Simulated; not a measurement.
# The (110) face of SnP (12-atom slab): surface electronic structure, part 2 of 2

Wanted: the bands by layer, the work function or ionisation potential, and valence spectra of the (110) face of SnP (12-atom slab).

DFT, PBEsol, plane-wave PAW, default files, scalar-relativistic (the session's first sound run).

So far: Starting point; Bands by layer.

### Step 2. Bands by layer (continued)

Shapes are the site's partial DOS without matrix elements, which overweights lines from ligand s bands. Intensity against emission energy less the core level's binding energy, zero at the Fermi level; read off at these points; values in % of the unpolarised maximum:

```
emission energy less the core level's binding energy (eV)  P K-beta  P K-beta, E along x  P K-beta, E along y  P K-beta, E along z  P L2,3
                                                      -23     0.229                0.229                0.230                0.228  0.0126
                                                      -22      1.12                 1.11                 1.12                 1.12   0.641
                                                      -21      1.25                 1.25                 1.26                 1.23   0.633
                                                      -20     0.291                0.292                0.293                0.288  0.0185
                                                      -19     0.233                0.233                0.233                0.231  0.0188
                                                      -18     0.246                0.246                0.246                0.244  0.0233
                                                      -17     0.281                0.281                0.282                0.279  0.0313
                                                      -16     0.336                0.336                0.337                0.335  0.0453
                                                      -15     0.424                0.423                0.425                0.424  0.0741
                                                      -14     0.606                0.600                0.603                0.614   0.242
                                                      -13      1.47                 1.42                 1.43                 1.55    9.76
                                                      -12      3.56                 3.47                 3.51                 3.71    30.2
                                                      -11      4.74                 4.65                 4.70                 4.86    69.7
                                                      -10      3.51                 3.48                 3.52                 3.52    75.9
                                                       -9      5.08                 4.99                 5.11                 5.14    1.81
                                                       -8      23.4                 23.0                 23.8                 23.5    5.76
                                                       -7      31.5                 32.8                 33.0                 28.7    16.5
                                                       -6      24.8                 25.1                 25.7                 23.6    14.9
                                                       -5      38.9                 39.0                 39.7                 37.8    8.31
                                                       -4      63.2                 63.8                 64.0                 61.9    6.66
                                                       -3      88.6                 89.5                 88.5                 87.9    6.35
                                                       -2      99.9                  101                 98.6                  100    6.35
                                                       -1      68.3                 66.7                 65.3                 72.7    4.34
                                                        0      23.8                 23.3                 22.5                 24.6    2.49
                                                        1      5.10                 5.00                 4.88                 5.25  0.0489
```

Broadened DOS, unweighted empty DOS against E, zero at the Fermi level; read off at these points:

```
E (eV)  broadened DOS, unweighted empty DOS (states/eV/cell)
 -0.93                                                3.7e-5
 -0.82                                                2.7e-4
 -0.72                                               0.00164
 -0.62                                               0.00802
 -0.53                                                0.0320
 -0.42                                                 0.105
 -0.33                                                 0.282
 -0.23                                                 0.633
 -0.12                                                  1.19
 -0.03                                                  1.92
  0.07                                                  2.68
  0.17                                                  3.38
  0.28                                                  3.95
  0.38                                                  4.44
  0.47                                                  4.87
  0.57                                                  5.16
  0.68                                                  5.23
  0.78                                                  5.01
  0.88                                                  4.57
  0.97                                                  4.06
  1.07                                                  3.59
  1.18                                                  3.22
  1.27                                                  2.98
  1.38                                                  2.88
  1.48                                                  2.94
  1.57                                                  3.17
  1.68                                                  3.56
  1.77                                                  4.10
  1.88                                                  4.77
  1.98                                                  5.51
```

The spectra weight each projected shell by its atomic cross section (Dirac–Hartree–Slater) and angular factor, for linear light with the analyser at 10° from the polarisation. Broadening, on top of any smearing of the DOS itself: a Gaussian of 0.3 eV and a Lorentzian of 0.05 eV plus 0 times the binding energy (full widths), Fermi edge at 77 K. Each atom is damped by exp[−depth/(λ cos θ)], θ = 75° from the normal, λ from the universal curve. Curves are cut 10 eV under the photon energy, above any shell that the free atom's threshold puts out of reach, or at the lower edge of the window: 11.2 eV at 21.2 eV, 23.4 eV at 100 eV, 23.4 eV at 400 eV, 23.4 eV at 1486.7 eV and 23.4 eV at 5414.7 eV. Dipole terms alone, which is rough above 3 keV; no background, satellites or final-state effects.

How the area divides among the shells (%):

```
shell  21.2 eV  100 eV  400 eV  1486.7 eV  5414.7 eV
 P 3s      3.8     6.7     4.1        3.8        8.0
 P 3p     49.2    13.1     4.7        1.3        0.6
Sn 5s      0.0     2.0     2.0        3.0       13.2
Sn 5p     46.9     0.3     1.2        2.2        6.2
Sn 4d      0.0    77.8    88.0       89.7       72.0
```

Cross sections used, in Mb an electron:

```
shell  21.2 eV  100 eV  400 eV  1486.7 eV  5414.7 eV
 P 3s    0.075   0.097   0.010     7.5e-4     3.1e-5
 P 3p     0.40    0.10  0.0063     1.6e-4     2.0e-6
Sn 5s   0.0091   0.032  0.0053     6.1e-4     5.4e-5
Sn 5p     0.64   0.012  0.0029     3.7e-4     2.2e-5
Sn 4d        -    0.20   0.054     0.0037     7.0e-5
```

Regions along c: top from 18.7 to 24.0 Å, middle from 12.0 to 14.6 Å. The middle region lies between layers and holds no atom.

States with weight above 0.08 nearest the zero at (½,0) of the zone, within the window kept, -8.0 to 2.9 eV (levels that the program groups as degenerate share a row):

```
E (eV)  weight, total  weight, top  weight, middle
 -3.35           1.00         0.11            0.20
 -3.17           1.00         0.21            0.15
 -3.16           1.00         0.11            0.22
 -2.37           1.00         0.21            0.14
 -1.79           1.00         0.20            0.12
 -0.89           1.00         0.23            0.13
  0.01           1.00         0.18            0.17
  0.70           1.00         0.19            0.15
  2.17           1.00         0.09            0.24
  2.69           1.00         0.27            0.12
```

States with weight above 0.08 nearest the zero at Γ of the zone, within the window kept, -8.0 to 2.9 eV (levels that the program groups as degenerate share a row):

```
E (eV)  weight, total  weight, top  weight, middle
 -2.10           1.00         0.29            0.10
 -1.94           1.00         0.23            0.06
 -1.57           1.00         0.10            0.21
 -1.51           1.00         0.13            0.22
 -1.33           1.00         0.30            0.04
 -1.03           1.00         0.17            0.11
 -0.65           1.00         0.19            0.14
  0.15           1.00         0.16            0.18
  0.75           1.00         0.17            0.19
  1.89           1.00         0.03            0.31
```

States with weight above 0.08 nearest the zero at (0,½) of the zone, within the window kept, -8.0 to 2.9 eV (levels that the program groups as degenerate share a row):

```
E (eV)  weight, total  weight, top  weight, middle
 -1.93           2.00         0.13            0.18
 -1.79           2.00         0.11            0.59
 -1.42           2.00         0.85            0.06
 -1.07           2.00         0.29            0.33
  0.29           2.00         0.15            0.43
  0.59           2.00         0.31            0.36
  0.88           2.00         0.54            0.20
  1.48           2.00         0.41            0.28
  1.82           2.00         0.43            0.23
  2.20           2.00         0.40            0.25
```

States with weight above 0.08 nearest the zero at (½,½) of the zone, within the window kept, -8.0 to 2.9 eV (levels that the program groups as degenerate share a row):

```
E (eV)  weight, total  weight, top  weight, middle
 -1.93           2.00         0.13            0.18
 -1.79           2.00         0.11            0.59
 -1.42           2.00         0.85            0.06
 -1.07           2.00         0.29            0.33
  0.29           2.00         0.15            0.43
  0.59           2.00         0.31            0.36
  0.88           2.00         0.54            0.20
  1.48           2.00         0.41            0.28
  1.82           2.00         0.43            0.23
  2.20           2.00         0.40            0.25
```

The largest force component on a free atom is 0.092 eV/Å, so the geometry isn't quite at rest for these settings. At the Fermi level the DOS is 4.60 states/eV a cell, and on the broadened curves P 3p holds 39 % of the total there.

### Step 3. With spin–orbit coupling

This step: DFT, PBEsol, plane-wave PAW, default files, with spin-orbit coupling.

Spin–orbit coupling splits and shifts levels of heavy atoms, so the bands are solved again with spinors.

Contents of input.yaml:

```yaml
crystal:
  lattice:
    - [4.0283523617, 0.0, 0.0]
    - [-3.6433160961, 4.0099089546, 0.0]
    - [0.0, 0.0, 26.5446303936]
  atoms:
    - { symbol: P, position: [0.8742256541, 0.4371128271, 0.7537837324] }
    - { symbol: Sn, position: [0.9963707017, 0.9981853509, 0.7507354754] }
    - { symbol: P, position: [0.8584623399, 0.92923117, 0.6521059788] }
    - { symbol: Sn, position: [0.9821673461, 0.4910836731, 0.655040419] }
    - { symbol: P, position: [0.856, 0.428, 0.551025877] }
    - { symbol: Sn, position: [1.0, 1.0, 0.551025877] }
    - { symbol: P, position: [0.856, 0.928, 0.448974123] }
    - { symbol: Sn, position: [1.0, 0.5, 0.448974123] }
    - { symbol: P, position: [0.8584623399, 0.42923117, 0.3478940212] }
    - { symbol: Sn, position: [0.9821673461, 0.9910836731, 0.344959581] }
    - { symbol: P, position: [0.8742256541, 0.9371128271, 0.2462162676] }
    - { symbol: Sn, position: [0.9963707017, 0.4981853509, 0.2492645246] }
kpoints:
  mp_grid: { grid: [10, 10, 1] }
  band_path:
    path:
      - [[0.5, 0.0, 0.0], [0.0, 0.0, 0.0], [0.0, 0.5, 0.0]]
      - [[0.5, 0.5, 0.0], [0.0, 0.0, 0.0], [0.5, -0.5, 0.0]]
    npoints: 15
scf:
  occupations: { method: fermi_dirac, width: 0.02 }
  n_extra_bands: 30
hamiltonian:
  xc: pbesol
  pseudopotentials: { kind: paw_fr }
output:
  forces: true
  write_potential: true
  volumetric_format: []
  fatbands: true
magnetization:
  noncollinear: true
  spin_orbit: true
```

Launch:

```
$ dft run input.yaml --threads 8 --pin off --max-ram 20480MiB --backend cpu --events-out ev --progress --plain --runs-dir out
```

Elapsed: 11 min, on 8 threads of Arm Neoverse V1, shared host; peak memory 9.2 GiB; 87 min of CPU time.

Numbers from this step:

```yaml
free_energy: -40151.0084 eV
energy_at_zero_smearing: -40151.0051 eV
smearing_term_ts: 0.006622 eV
fermi_energy: 4.414 eV
work_function_upper_face: 4.249 eV
work_function_lower_face: 4.249 eV
```

The electronic bands at the labelled points (eV, zero at the Fermi level; # counts the bands kept):

```
          point    #29    #30    #31    #32    #33    #34   #35   #36
          (½,0)  -1.78  -1.78  -0.89  -0.89   0.01   0.01  0.71  0.71
0.47 of the way  -0.55  -0.55  -0.42  -0.42   0.14   0.14  0.63  0.63
              Γ  -1.03  -1.03  -0.64  -0.64   0.15   0.15  0.76  0.76
0.53 of the way   0.04   0.12   0.23   0.30   0.83   0.88  1.01  1.10
          (0,½)   0.58   0.58   0.59   0.59   0.84   0.84  0.89  0.89
  jump to (½,½)   0.58   0.58   0.59   0.59   0.84   0.84  0.89  0.89
0.53 of the way  -1.03  -1.02  -0.55  -0.50  -0.24  -0.22  0.56  0.59
              Γ  -1.03  -1.03  -0.64  -0.64   0.15   0.15  0.76  0.76
0.47 of the way  -0.11  -0.04   0.16   0.23   0.68   0.73  0.84  0.91
         (½,−½)   0.58   0.58   0.59   0.59   0.84   0.84  0.89  0.89
```

Of the projections kept (layer 1, layer 2, layer 3, remaining atoms, not projected), the largest for each band there; the rest of the weight can lie on other orbitals:

```
 point                   #29                   #30                   #31                   #32                   #33                   #34                   #35                   #36
 (½,0)  remaining atoms 0.49  remaining atoms 0.49  remaining atoms 0.49  remaining atoms 0.49  remaining atoms 0.49  remaining atoms 0.49  remaining atoms 0.49  remaining atoms 0.49
     Γ  remaining atoms 0.49  remaining atoms 0.49  remaining atoms 0.50  remaining atoms 0.50  remaining atoms 0.48  remaining atoms 0.48  remaining atoms 0.49  remaining atoms 0.49
 (0,½)  remaining atoms 0.47  remaining atoms 0.47  remaining atoms 0.47  remaining atoms 0.47  remaining atoms 0.47  remaining atoms 0.47  remaining atoms 0.47  remaining atoms 0.47
 (½,½)  remaining atoms 0.47  remaining atoms 0.47  remaining atoms 0.47  remaining atoms 0.47  remaining atoms 0.47  remaining atoms 0.47  remaining atoms 0.47  remaining atoms 0.47
     Γ  remaining atoms 0.49  remaining atoms 0.49  remaining atoms 0.50  remaining atoms 0.50  remaining atoms 0.48  remaining atoms 0.48  remaining atoms 0.49  remaining atoms 0.49
(½,−½)  remaining atoms 0.47  remaining atoms 0.47  remaining atoms 0.47  remaining atoms 0.47  remaining atoms 0.47  remaining atoms 0.47  remaining atoms 0.47  remaining atoms 0.47
```

Side by side:

```
                      quantity  this run  base run  difference
work function, upper face (eV)    4.2493    4.2444     0.00490
work function, lower face (eV)    4.2493    4.2444     0.00490
```

Of the bands kept, 10 cross the Fermi level on this path (spinor bands, one electron each).

### Step 4. Spin texture

With spinors each state has a spin direction, which spin-resolved photoemission measures; a small grid round the zone centre shows its winding.

Changes to input.yaml since step 3:

```diff
@@ -22,5 +22,12 @@
     path:
-      - [[0.5, 0.0, 0.0], [0.0, 0.0, 0.0], [0.0, 0.5, 0.0]]
-      - [[0.5, 0.5, 0.0], [0.0, 0.0, 0.0], [0.5, -0.5, 0.0]]
-    npoints: 15
+      - [-0.2564529, -0.023338, 0.0]
+      - [-0.1923397, -0.0813232, 0.0]
+      - [-0.1282264, -0.1393084, 0.0]
+      - [-0.0641132, -0.1972936, 0.0]
+      - [0.0, -0.2552787, 0.0]
+      - [0.0641132, -0.3132639, 0.0]
+      # [... 73 more points ...]
+      - [0.1923397, 0.0813232, 0.0]
+      - [0.2564529, 0.023338, 0.0]
+    npoints: 1
 scf:
```

Run time: 13 min. Hardware: 8 threads; peak memory 9.2 GiB; 1.7 h of CPU time.

Band 111 along the map's middle row and column:

```
kx (1/Å)  ky (1/Å)  E (eV)  <σx>  <σy>   <σz>
    0.00     -0.40   -0.98  0.00  0.00  -0.99
    0.00     -0.30   -1.10  0.00  0.00   0.98
   -0.40      0.00   -0.99  0.00  0.00   0.99
   -0.30      0.00   -1.12  0.00  0.00   0.99
    0.30      0.00   -1.12  0.00  0.00  -0.99
    0.40      0.00   -0.99  0.00  0.00  -0.99
    0.00      0.30   -1.10  0.00  0.00  -0.98
    0.00      0.40   -0.98  0.00  0.00   0.99
```

Over the map, band 111 has a mean tangential spin of +0.00, a mean radial spin of +0.00 and a mean |σz| of 0.98, mostly out of the plane. Bands are counted by energy, so a crossing mixes characters, and in degenerate pairs only the sum is defined.

### Step 5. Another try

In this try the input is made faulty on purpose, to show what that does.

This step: DFT, PBEsol, plane-wave PAW, default files, scalar-relativistic; changed: total_charge = 0.5, scf.max_iter = 75.

Changes to input.yaml since step 4:

```diff
@@ -20,20 +20,9 @@
   mp_grid: { grid: [10, 10, 1] }
-  band_path:
-    path:
-      - [-0.2564529, -0.023338, 0.0]
-      - [-0.1923397, -0.0813232, 0.0]
-      - [-0.1282264, -0.1393084, 0.0]
-      - [-0.0641132, -0.1972936, 0.0]
-      - [0.0, -0.2552787, 0.0]
-      - [0.0641132, -0.3132639, 0.0]
-      # [... 73 more points ...]
-      - [0.1923397, 0.0813232, 0.0]
-      - [0.2564529, 0.023338, 0.0]
-    npoints: 1
 scf:
   occupations: { method: fermi_dirac, width: 0.02 }
-  n_extra_bands: 30
+  n_extra_bands: 15
+  max_iter: 75
 hamiltonian:
   xc: pbesol
-  pseudopotentials: { kind: paw_fr }
+  pseudopotentials: { kind: paw }
 output:
@@ -42,5 +31,7 @@
   volumetric_format: []
-  fatbands: true
-magnetization:
-  noncollinear: true
-  spin_orbit: true
+  dos:
+    projected: true
+    de: 0.05
+    e_range: [-30, 12]
+    method: { smearing: { sigma: 0.12, scheme: gaussian } }
+total_charge: 0.5
```

Elapsed: 28 s, on 8 threads; peak memory 1.9 GiB; 3.7 min of CPU time.

Residual by cycle:

cycle, log10 residual and a bar from the least value:
```
        1        2.0 ##############################
        2        1.3 ############################
        3        0.1 ########################
        4       -1.6 ###################
        5       -2.6 ################
        6       -3.6 ############
        7       -4.5 #########
        8       -6.0 #####
        9       -6.6 ###
       10       -7.5
```

The run finished. A setting was moved off its sound value on purpose, so it serves as a test and not as the result.

The fault put into the input: a charge that the system can't hold (total_charge = 0.5).

The two runs compared:

```
                                                                             quantity   this run  sound run  difference
                                                                     free energy (eV)  -40140.45  -40138.44       -2.01
                                                         energy at zero smearing (eV)  -40140.45  -40138.44       -2.01
                                                                smearing term TS (eV)  0.0057969  0.0055389      2.6e-4
                                                                    Fermi energy (eV)     3.6211     4.4203      -0.799
                                                               gap by band count (eV)    -1.9722    -1.9891      0.0168
share of occupied states in no projected shell (of the occupied states in the window)     0.0043     0.0042      1.0e-4
                                              DOS at the Fermi level (states/eV/cell)     4.4056     4.5992      -0.194
                                                       work function, upper face (eV)     7.0998     4.2444        2.86
                                                       work function, lower face (eV)     7.0998     4.2444        2.86
```

The two runs differ clearly in the work function, upper face: 7.10 eV against 4.24 eV.

### Step 6. Outcome

```yaml
work_function: 4.24 eV
```

In words: The Fermi level of the (110) face of SnP (12-atom slab) lies 4.24 eV below the vacuum. These regions are too coarse for a count of the upper face's surface states. At 21.2 eV the valence spectrum has its highest listed peaks within 10.8 eV at 1.9 eV (P 3p), 2.6 eV (P 3p), 3.2 eV (Sn 5p), 4.0 eV (Sn 5p) and 10.4 eV (Sn 5p). At 1486.7 eV the valence spectrum has its highest listed peaks within 13 eV at 1.9 eV (mixed, Sn 5p leading), 2.6 eV (mixed, Sn 5p leading), 6.9 eV (Sn 5s), 7.5 eV (Sn 5s) and 10.4 eV (P 3s), and the deeper Sn 4d line at 21.4 eV is higher still (without the spin–orbit splitting that a measurement shows). The shell named is the one with most of the intensity, cross sections included, not always the one with most states there. In the main run, from 1486.7 eV towards hard X-rays the Sn 5s share grows by 10 points, as its cross section falls more slowly with photon energy than those of the shells it gains on. With spin-orbit coupling on, the work function stays within 0.02 eV. Semilocal functionals put filled localised shells such as Sn 4d too near the top of the filled states. The slab's own atoms span 13.5 Å, so bulk bands appear as a few quantum-well levels, and states of the two faces can mix.

[Logs are printed without paths, hosts, clocks, repeated set-up lines and the standing remarks that a program may print on its own settings, such as how far it seeks lower states.]

[Hosts, paths, dates, database ids (printed as entryN), source tags and the programs' standing remarks are cut or masked in the printed files.]

[Maps of the electrostatic potential energy from the program leave out the sawtooth potential of an applied field or a dipole correction, so their vacuum need not be flat; work functions include it.]
